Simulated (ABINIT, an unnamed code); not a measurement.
An input for ABINIT 10.8.3 (PbI2 (P-3m1)):

```
acell 3*1.0 Angstrom
rprim 
  4.554999999978 0.000000000005 0.000000000000
  -2.277499999993 3.944745714217 0.000000000000
  0.000000000000 0.000000000000 6.977000000000
ntypat 2
znucl 82 53
natom 3
typat 1 2 2
xred 
  0.000000000000 0.000000000000 0.000000000000
  0.333333333333 0.666666666667 0.265000000000
  0.666666666667 0.333333333333 0.735000000000
pp_dirpath "pseudos"
pseudos "Pb.upf, I.upf"
ecut 34
ngkpt 3 3 2
nshiftk 1
shiftk 0 0 0
kptopt 1
chksymbreak 0
istwfk *1
occopt 1
irdwfk 1
optdriver 4
nband 239
gwcalctyp 0
ecutsigx 34
symsigma 1
nkptgw 2
kptgw 
  0.0000000000 0.0000000000 0.5000000000
  0.0000000000 0.0000000000 0.0000000000
bdgw 
  34 39
  34 39
ecuteps 6.5
irdscr 1
ppmodel 1
indata_prefix "in"
outdata_prefix "out"
tmpdata_prefix "tmp"
```

```sh
OMP_NUM_THREADS=1 mpirun -n 4 abinit run.abi > log
```

Q: Estimate wall time and host memory on 4 MPI ranks of Intel Xeon 6975P-C (Granite Rapids), shared host.

It took 80 s; on shared hardware allow 40 s to 2.7 min. Peak host memory was 2.2 GiB.

[Paths, hosts, dates, memory and timing lines, banners, echoed tables and standing remarks are left out of the program output.]

[Logs are printed without paths, hosts, clocks, repeated set-up lines and the standing remarks that a program may print on its own settings, such as how far it seeks lower states.]

[Runs of the session that timed out or met a known fault of the program may be left out.]

[Hosts, paths, dates, database ids (printed as entryN), source tags and the programs' standing remarks are cut or masked in the printed files.]

[G0W0 gaps are taken among the corrected bands and points alone; a level outside them can change the order at an edge.]

[Where the unnamed code stands beside ABINIT at settings called matched, ABINIT's density can come from a denser mesh and the files from another edition; pairs whose starting gaps differed by over 0.03 eV were left out, so agreement reads better than it is.]
